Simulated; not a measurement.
# SnP (Fm-3m): Grüneisen parameters

Wanted: mode Grüneisen parameters of SnP (Fm-3m).

Calculated with an electronic-structure code; DFT PBEsol, scalar-relativistic, plane waves, PAW; PAW set soft_1.

## Step 1: Set-up

Symmetry: Fm-3m, No. 225, cubic system. The conventional cell has a = 5.513 Å, b = 5.513 Å, c = 5.513 Å, α = 90.00°, β = 90.00°, γ = 90.00°. Sn has 6 P at 2.76 Å nearest. Nearest to P lie 6 Sn at 2.76 Å. Farther neighbours are not listed.

## Step 2: Phonons on a q mesh

The cell comes from relaxations at this level that are not shown. Stability and thermal properties need the whole zone. Linear response on a 4×4×4 q mesh gives force constants as far as a supercell of that size would.

File input.yaml:

```yaml
crystal:
  lattice:
    - [0.0, 2.7566101466, 2.7566101466]
    - [2.7566101466, 0.0, 2.7566101466]
    - [2.7566101466, 2.7566101466, 0.0]
  atoms:
    - { symbol: Sn, position: [0.5, 0.5, 0.5] }
    - { symbol: P, position: [0.0, 0.0, 0.0] }
kpoints:
  mp_grid: { grid: [16, 16, 16] }
hamiltonian:
  xc: pbesol
  pseudopotentials: { kind: paw, paw: { folder: soft_1 }, xc_functional: pbe }
scf:
  occupations: { method: methfessel_paxton, width: 0.2 }
output:
  eigenvalues: true
phonons:
  method: dfpt
  qmesh: [4, 4, 4]
  temperatures: { t_max: 1000, t_step: 50 }
  qpath:
    path:
      - [[0.0, 0.0, 0.0], [0.5, 0.0, 0.5], [0.625, 0.25, 0.625]]
      - [[0.375, 0.375, 0.75], [0.0, 0.0, 0.0], [0.5, 0.5, 0.5], [0.5, 0.25, 0.75], [0.5, 0.0, 0.5]]
    npoints: 10
```

Started as:

```
$ dft run input.yaml --threads 4 --pin off --max-ram 10240MiB --backend cpu --events-out ev --progress --plain --runs-dir out
```

Numbers of over 12 decimals in the logs are rounded to 6 here.

What it wrote:

```text
Engine: dft, aarch64-unknown-linux-gnu
Pseudopotentials: kind: paw
Pseudopotential: Sn, paw, valence charge 14, recommended cutoff 420 eV (normal), soft_1/Sn.paw
Pseudopotential: P, paw, valence charge 5, recommended cutoff 420 eV (normal), soft_1/P.paw
Functional definition: PBEsol
  exchange = pbesol_x
  correlation = pbesol_c
Crystal: 2 atoms, lattice volume = 41.894 Å³
Basis set: ecut = 420 eV, 869 PW (Γ), exchange–correlation on 54×54×54 points (8 copies of the dense FFT grid, shifted against one another)
Bands: 14, of which v1, the nominal top of the filled ones, is band 10 counted from 1 (9 counted from 0)
Symmetry: 48 space group operations
k-points: 145 of 4096
Non-local potential: Sn, projectors of the file, l = 0: 2, l = 1: 2, l = 2: 2, l = 3: 1
Non-local potential: P, projectors of the file, l = 0: 2, l = 1: 2, l = 2: 1
PAW form: soft (Blöchl's): semilocal exchange-correlation on the pseudo side does not see the compensation charge
PAW frozen core: Sn, regenerated for the run's functional, and the local potential with it (the file was generated under x = pbe(κ = 0.804, μ = 0.219515), c = pbe(β = 0.066725))
PAW frozen core: P, regenerated for the run's functional, and the local potential with it (the file was generated under x = pbe(κ = 0.804, μ = 0.219515), c = pbe(β = 0.066725))
PAW one-centre angular grid: Sn, 590 points (default); XC on 64 Gauss nodes
PAW one-centre angular grid: P, 110 points (default); XC on 64 Gauss nodes
Initial density: superposition of atomic densities (chi_scale 0.1, normalization cell, long waves kept (reshape's long-wave potential 0.00 eV rms))
Initial wavefunctions: pseudopotential atomic-orbital guess
Functional: x = pbesol(κ = 0.804, μ = 0.123457), c = pbesol(β = 0.046)
SCF iter   1: F=—  HF=-6690.118779 eV  |F-HF|=—  |Δ(HF+E_count)|=         —  Δρ=2.39e-2  dr2=3.63e-1  ethr=3.10e-3  ⟨swp⟩=5.9  Hψ=12695  notcnv=0
preconditioner: auto → Kerker (q_TF=auto, 2.391 Å⁻¹)  [metal: Δε(μ)=0.084 eV  Ē_g=18.104 eV  σ=0.200 eV  W_gap=0.34  n_scr=14 (ndim 8)  ℏωp=25.0 eV  f_vac=0.000  D(μ)=0.76/eV (n_scr^D=0)]
SCF iter   2: F=—  HF=-6690.042674 eV  |F-HF|=—  |Δ(HF+E_count)|=   7.61e-2  S|Δr|=    0.00e0  Δρ=1.43e-2  dr2=1.11e-1  ethr=1.91e-3  ⟨swp⟩=1.5  Hψ=3347  notcnv=0  defer=8
SCF iter   3: F=—  HF=-6690.018823 eV  |F-HF|=—  |Δ(HF+E_count)|=   2.39e-2  S|Δr|=    0.00e0  Δρ=2.58e-3  dr2=2.41e-3  ethr=5.82e-4  ⟨swp⟩=2.1  Hψ=2334  notcnv=0  defer=8
SCF iter   4: F=—  HF=-6690.019485 eV  |F-HF|=—  |Δ(HF+E_count)|=   6.61e-4  S|Δr|=    0.00e0  Δρ=4.71e-4  dr2=1.28e-4  ethr=1.27e-5  ⟨swp⟩=2.3  Hψ=2804  notcnv=0  defer=8
SCF iter   5: F=—  HF=-6690.019516 eV  |F-HF|=—  |Δ(HF+E_count)|=   3.12e-5  S|Δr|=    0.00e0  Δρ=1.22e-4  dr2=8.75e-6  ethr=6.71e-7  ⟨swp⟩=2.6  Hψ=3003  notcnv=0  defer=8
SCF iter   6: F=—  HF=-6690.019516 eV  |F-HF|=—  |Δ(HF+E_count)|=   3.76e-7  S|Δr|=    0.00e0  Δρ=2.74e-5  dr2=3.89e-7  ethr=4.60e-8  ⟨swp⟩=2.9  Hψ=3432  notcnv=0  defer=8
SCF iter   7: F=—  HF=-6690.019518 eV  |F-HF|=—  |Δ(HF+E_count)|=   2.12e-6  S|Δr|=    0.00e0  Δρ=7.47e-6  dr2=1.92e-8  ethr=2.05e-9  ⟨swp⟩=2.0  Hψ=3403  notcnv=0  defer=13
SCF iter   8: F=—  HF=-6690.019518 eV  |F-HF|=—  |Δ(HF+E_count)|=   8.98e-9  S|Δr|=    0.00e0  Δρ=1.07e-6  dr2=2.79e-10  ethr=1.01e-10  ⟨swp⟩=2.0  Hψ=3320  notcnv=0  defer=14
SCF iter   9: F=-6690.019518 eV  HF=-6690.019518 eV  |F-HF|=6.37e-12  |Δ(HF+E_count)|=  1.26e-10  S|Δr|=    0.00e0  Δρ=1.15e-7  dr2=6.42e-12  ethr=1.00e-12  ⟨swp⟩=7.2  Hψ=13112  notcnv=0
SCF 1 converged in 9 iterations: F = -6690.019518 eV  dr2 = 6.42e-12
  greatest PAW one-centre occupation: 0.992 electrons in one spin orbital (limit 2), on the Sn atom at site 0 (counted from 0), in its partial waves of l = 2
phonons: the bands overlap, so this run is a metal and interpolates without the dipole-dipole term. If the crystal is really an insulator or semiconductor, its LO-TO splitting is missing
NSCF: frozen V_eff on 145 k-points
NSCF: frozen V_eff on 349 k-points
DFPT response loops at q = (0, 0, 0) (fractional): preconditioner auto → Kerker (q_TF=auto, 2.391 Å⁻¹) (partly filled bands, converged f_vac=0.000); β = 1.00, the filter's whole step (`scf.mixing.beta` (0.50) is not read by the response loops under this deck's `scf.mixing.preconditioner`; to damp them name `kerker` or `kerker_dos`, under which they read `scf.mixing.beta`, and type it under 1.00, their step now; both keys bind the ground state too); Broyden in place of MSR1
NSCF: frozen V_eff on 4352 k-points
DFPT response loops at q = (0, 0, 0.25) (fractional): mixed as the last ones told, above
NSCF: frozen V_eff on 2196 k-points
DFPT response loops at q = (0, 0, -0.5) (fractional): mixed as the last ones told, above
NSCF: frozen V_eff on 2320 k-points
DFPT response loops at q = (0, 0.25, 0.25) (fractional): mixed as the last ones told, above
NSCF: frozen V_eff on 8192 k-points
DFPT response loops at q = (0, 0.25, -0.5) (fractional): mixed as the last ones told, above
NSCF: frozen V_eff on 4352 k-points
DFPT response loops at q = (0, 0.25, -0.25) (fractional): mixed as the last ones told, above
NSCF: frozen V_eff on 1242 k-points
DFPT response loops at q = (0, -0.5, -0.5) (fractional): mixed as the last ones told, above
NSCF: frozen V_eff on 2320 k-points
DFPT response loops at q = (0.25, -0.5, -0.25) (fractional): mixed as the last ones told, above
SCF converged after 9 iterations
Stability not checked: this state was not tested for a lower state beside it, because cold or Methfessel-Paxton smearing, or corrected tetrahedra, fill the levels in a way that the test cannot read (fill_not_monotonic; see scf.lower_state_search)
Free energy (F): -6690.019518 eV
Harris-Foulkes:  -6690.019518 eV  (|F-HF|=6.37e-12)
Internal energy: -6690.019373 eV  (E = F + TS)
E sigma→0 (E₀):  -6690.019482 eV
Entropy (-TS):   -0.000145 eV (-0.073 meV/atom)
Fermi energy:    10.565008 eV
--- Per-component energies (eV) ---
  E_band       = -63.253621
  E_kinetic    = 236.421653
  E_local      = -1089.031349  (includes V_loc(G=0)·N_el)
  E_nonlocal   = 179.717227
  E_hartree    = 541.481955
  E_xc         = -197.130524
  E_vxc        = -141.867387  (∫ρ·V_xc dr)
  E_paw        = -4839.346069  (= ΣΔE_a)
  E_vpaw       = -331.457885  (= ΣTr[D̂ρ^β])
  E_aug_tail   = 0.000292  (compensation charges beyond the density's cutoff)
  E_ewald      = -1522.463493
  E_core_change = 0.330936  (= ΣΔE_core)
  E_smearing   = -0.000145  (= −TS)
  E_closure    = 0.000000  (closes the sum)
  Σ components = -6690.019518   (vs F -6690.019518, Δ=0.00e0)
--- Band table (eV; the first three rows and the last of 145) ---
  k-point 0: bands = [... 6 lower, 8.9695, 9.2574, 9.2574, 9.2574, 16.2548, 16.2548, 16.2548, 16.6643]
  k-point 1: bands = [... 6 lower, 8.0873, 9.2611, 9.2611, 10.0389, 15.8072, 16.0277, 16.0277, 16.5381]
  k-point 2: bands = [... 6 lower, 7.0202, 9.2751, 9.2751, 10.7911, 15.1868, 15.2402, 15.2402, 16.7783]
  k-point 144: bands = [... 6 lower, 3.3847, 5.3347, 5.3347, 11.4276, 13.0458, 16.1900, 16.1900, 19.9712]
--- Phonons (Γ-DFPT): 2 representative perturbations + reference (Σ response iterations 5) ---
  ASR residual: 6.770e-5 → 0.000e0 eV/Å²; symmetrization residual: 4.300e-7 eV/Å²
  ASR residual per site (eV/Å²): 6.77e-5 6.23e-5
  Γ frequencies (cm⁻¹): 0.00 0.00 0.00 140.98 140.98 140.98
--- Phonons (arbitrary-q DFPT): 8 irreducible q on the 4×4×4 mesh ---
  q = [0.0000, 0.0000, 0.0000] (star 1, of the zone-centre solve; hermiticity 4.79e-7, symmetrization 2.37e-12): -0.00 -0.00 0.00 140.98 140.98 140.98
  q = [0.0000, 0.0000, 0.2500] (star 8, 2 solved perturbations on 2176 of 4096 k-point pairs; hermiticity 8.36e-7, symmetrization 2.81e-12): 76.89 76.89 113.01 174.35 181.87 181.87
  q = [0.0000, 0.0000, -0.5000] (star 4, 2 solved perturbations on 1098 of 4096 k-point pairs; hermiticity 8.66e-14, symmetrization 4.45e-13): 111.33 111.33 164.25 223.19 223.19 237.96
  q = [0.0000, 0.2500, 0.2500] (star 6, 4 solved perturbations in 3616 linear systems a pass and spin channel, the states on 1160 of 4096 k-point pairs; hermiticity 8.38e-7, symmetrization 4.03e-13): 53.45 53.45 122.41 161.90 161.90 245.35
  q = [0.0000, 0.2500, -0.5000] (star 24, 4 solved perturbations in 12544 linear systems a pass and spin channel, the states on 4096 of 4096 k-point pairs; hermiticity 9.32e-7, symmetrization 8.02e-13): 87.77 94.22 122.11 213.42 215.36 231.57
  q = [0.0000, 0.2500, -0.2500] (star 12, 4 solved perturbations in 6672 linear systems a pass and spin channel, the states on 2176 of 4096 k-point pairs; hermiticity 3.87e-7, symmetrization 3.08e-12): 73.34 107.23 142.13 206.31 231.82 237.46
  q = [0.0000, -0.5000, -0.5000] (star 3, 4 solved perturbations in 1940 linear systems a pass and spin channel, the states on 621 of 4096 k-point pairs; hermiticity 9.93e-7, symmetrization 8.51e-13): 61.49 61.49 87.68 189.43 189.43 252.78
  q = [0.2500, -0.5000, -0.2500] (star 6, 4 solved perturbations in 3498 linear systems a pass and spin channel, the states on 1160 of 4096 k-point pairs; hermiticity 6.66e-7, symmetrization 2.53e-12): 80.19 80.19 117.11 215.12 222.91 222.91
  sum rule: each row above includes the acoustic sum rule's correction from the zone centre's row sums; it moved no ω² by more than (0.74 cm⁻¹)²
  mesh force constants: q→R imaginary residual 3.66e-18; ASR residual 6.770e-5 → 0.000e0 eV/Å²; symmetrization residual 4.441e-15 eV/Å²
  interpolated dispersion: 62 rows × 6 modes
  density of states and harmonic sums: on the 20×20×20 q-mesh, interpolated from the force constants of a 4×4×4 supercell (no non-analytic term)
  largest difference from the sums on the solved wave vectors: F 1.25e-2 eV, S 1.65e-5 and C_V 4.01e-6 eV/K
  zero-point energy: 0.057442 eV/cell   skipped modes (ω ≤ 0): 3   left out of the sums: 6.25e-5 of the cell's modes: C_V's classical limit lies that fraction below 3 k_B per atom; for a crystal, a wire or a layer, F and S can be off by more, and a phonons.interpolated_qmesh denser along its periods is the remedy for the sampling
```

Wall time 8.9 min (4 threads of Arm Neoverse V1, shared host); peak memory 5.2 GiB; 35 min of CPU time.

The column dr2 measures how far the density is from self-consistency, as an energy; F and HF (Harris–Foulkes) agree once it is small.

Numbers from this step:

- volume per atom: 20.95 Å³
- gap on the k-mesh: 0 eV
- sum-rule residual before enforcement: 6.77e-5 eV/Å²
- lowest frequency on the path: 0 cm⁻¹
- point group: m-3m
- highest frequency on the path or at a solved wavevector: 254.5 cm⁻¹
- mean frequency: 154.5 cm⁻¹
- Debye temperature (second moment): 310 K
- logarithmic mean frequency: 140 cm⁻¹
- highest optical mode at the zone centre (no LO-TO term): 141.0 cm⁻¹
- lowest optical zone-centre mode: 141.0 cm⁻¹
- lowest mode on the q mesh (acoustic modes at Γ apart): 53.45 cm⁻¹
- zero-point energy per atom: 28.72 meV
- heat capacity at 300 K: 23.67 J/(mol atoms K)
- vibrational entropy at 300 K: 35.53 J/(mol atoms K)

Frequencies (cm⁻¹) solved at each irreducible wavevector; negative means imaginary. Frequencies by wavevector, by row:

```
q in reciprocal lattice units  star  mode 1  mode 2  mode 3  mode 4  mode 5  mode 6
                        0 0 0     1       0       0       0     141     141     141
                     0 0 0.25     8    76.9    76.9     113   174.3   181.9   181.9
                     0 0 -0.5     4   111.3   111.3   164.2   223.2   223.2     238
                  0 0.25 0.25     6    53.5    53.5   122.4   161.9   161.9   245.3
                  0 0.25 -0.5    24    87.8    94.2   122.1   213.4   215.4   231.6
                 0 0.25 -0.25    12    73.3   107.2   142.1   206.3   231.8   237.5
                  0 -0.5 -0.5     3    61.5    61.5    87.7   189.4   189.4   252.8
              0.25 -0.5 -0.25     6    80.2    80.2   117.1   215.1   222.9   222.9
```

Symmetry leaves 8 wavevectors to solve. The lowest mode among them, the acoustic zeros apart, lies at q = (0, 0.25, 0.25) and is real, 53.5 cm⁻¹.

## Step 3: Relaxing at another volume, volume ratio 0.97

The volume is scaled by 0.97 and held; symmetry leaves nothing to relax, so this is a single point. The modes can then be followed against volume.

input.yaml, the sections that differ from step 2:

```yaml
crystal:
  lattice:
    - [0.0, 2.7287636958, 2.7287636958]
    - [2.7287636958, 0.0, 2.7287636958]
    - [2.7287636958, 2.7287636958, 0.0]
  atoms:
    - { symbol: Sn, position: [0.5, 0.5, 0.5] }
    - { symbol: P, position: [0.0, 0.0, 0.0] }
output:
  forces: true
  stress: true
  eigenvalues: true
  write_density: true
  write_potential: true
  elf: true
  volumetric_format: npy
# kpoints, hamiltonian, scf: as in step 2
# phonons: removed
```

What it wrote:

```text
[...]
Crystal: 2 atoms, lattice volume = 40.638 Å³
Basis set: ecut = 420 eV, 821 PW (Γ), exchange–correlation on 54×54×54 points (8 copies of the dense FFT grid, shifted against one another)
Bands: 14, of which v1, the nominal top of the filled ones, is band 10 counted from 1 (9 counted from 0)
Symmetry: 48 space group operations
[...]
k-points: 145 of 4096
[...]
--- Band table (eV; the first three rows and the last of 145) ---
  k-point 0: bands = [... 6 lower, 9.6888, 9.6888, 9.6888, 9.6998, 16.7045, 16.7045, 16.7045, 17.3050]
  k-point 1: bands = [... 6 lower, 8.6405, 9.6924, 9.6924, 10.6422, 16.2974, 16.5578, 16.5578, 17.0660]
  k-point 2: bands = [... 6 lower, 7.5281, 9.7064, 9.7064, 11.4203, 15.7002, 15.7885, 15.7885, 17.2554]
  k-point 144: bands = [... 6 lower, 3.7626, 5.6261, 5.6261, 11.9744, 13.5906, 16.6698, 16.6698, 20.7152]
[key lines of the parts left out:]
SCF converged after 7 iterations
Free energy (F): -6690.009117 eV
Fermi energy:    11.064352 eV
P = ⅓ Tr σ = 2.7356 GPa (27.356 kbar)
```

Wall time 1.8 s (4 threads); peak memory 0.37 GiB.

This step gave:

```yaml
pressure: 2.736 GPa
volume_per_atom: 20.32 Å³
```

Electrostatic potential energy in the ac plane of the conventional cell at fractional y = 0.000, with atoms of Sn and P within 0.2 Å of it. With pseudopotentials it is smooth inside the atoms' cores, unlike the true potential.

Ten even steps from '_' (-38 eV) to '@' (16 eV), each cell a mean:
```
__..**%%##==**@@%%==**%%##--__
::==##%%%%**--======##%%%%**--
##%%%%@@@@%%**++**##%%@@@@%%##
%%%%@@@@@@@@%%%%%%%%@@@@@@%%%%
**##%%@@@@%%%%####%%@@@@%%##**
====**%%%%##==::--**%%%%##====
@@++==%%%%++..____--##%%**==%%
@@**==##%%++______::##%%++==@@
##==++%%%%**::__..==%%%%**--**
==++##%%@@%%**++++##%%@@%%**==
##%%%%@@@@@@%%%%%%%%@@@@@@%%##
%%%%@@@@@@%%%%##%%%%@@@@@@%%%%
++##%%@@%%##++====**%%@@%%##**
__::##%%%%++==**++==##%%%%==..
____++%%##==##@@@@==**%%##::__
```
Columns run along a (5.5 Å; values clipped at the 3rd and 97th percentile), rows up along c (5.5 Å), edges of the conventional cell, whose origin can differ from the input's. Atoms in or near the plane, at fractional coordinates: Sn at (0.50, 0.00), Sn at (0.00, 0.50), P at (0.00, 0.00), P at (0.50, 0.50).

ELF in the ac plane of the conventional cell at fractional y = 0.000, with atoms of Sn and P within 0.2 Å of it. It is the smooth field of the valence electrons, not physical close to the nuclei.

Ten even steps from '0' (0.00) to '9' (0.80), each cell a mean:
```
169843100236982
899643212335898
986323333332589
653123566421256
333236899742333
223469988974332
013489613896320
003589401896310
013479746985321
333358999963333
443225788632244
874223454421368
997433333333699
589743101235896
059843000236981
```
Columns run along a (5.5 Å), rows up along c (5.5 Å), edges of the conventional cell, whose origin can differ from the input's. Atoms in or near the plane, at fractional coordinates: Sn at (0.50, 0.00), Sn at (0.00, 0.50), P at (0.00, 0.00), P at (0.50, 0.50).

Valence density in the ac plane of the conventional cell at fractional y = 0.000, with atoms of Sn and P within 0.2 Å of it. It is the smooth field of the valence electrons, not physical close to the nuclei.

Ten steps, logarithmic in the rise over the least value, from '_' (0 e/Å³) to '@' (11 e/Å³), each cell a mean:
```
::----::::++%%@@@@**--::----::
----::....--++##**==::..::----
--::..____..::----::..__..::--
::....____..::::::..______..::
--::..____..::----::..__..::--
##++--....::--------::..::==**
@@%%==::::----::------::--**@@
@@%%++::::----__::----::--##@@
%%##==::::----------::::::++%%
++==::....::------::......--++
::::..____..::::::..______..::
::::..____..::::::..______..::
----::....::==++==--......::--
------::::==##%%%%++::..::----
__----::::++%%@@@@##--::----::
```
Columns run along a (5.5 Å), rows up along c (5.5 Å), edges of the conventional cell, whose origin can differ from the input's. Atoms in or near the plane, at fractional coordinates: Sn at (0.50, 0.00), Sn at (0.00, 0.50), P at (0.00, 0.00), P at (0.50, 0.50).

(Continued in part 2 of 2.)

[Logs are printed without paths, hosts, clocks, repeated set-up lines and the standing remarks that a program may print on its own settings, such as how far it seeks lower states.]

[Hosts, paths, dates, database ids (printed as entryN), source tags and the programs' standing remarks are cut or masked in the printed files.]
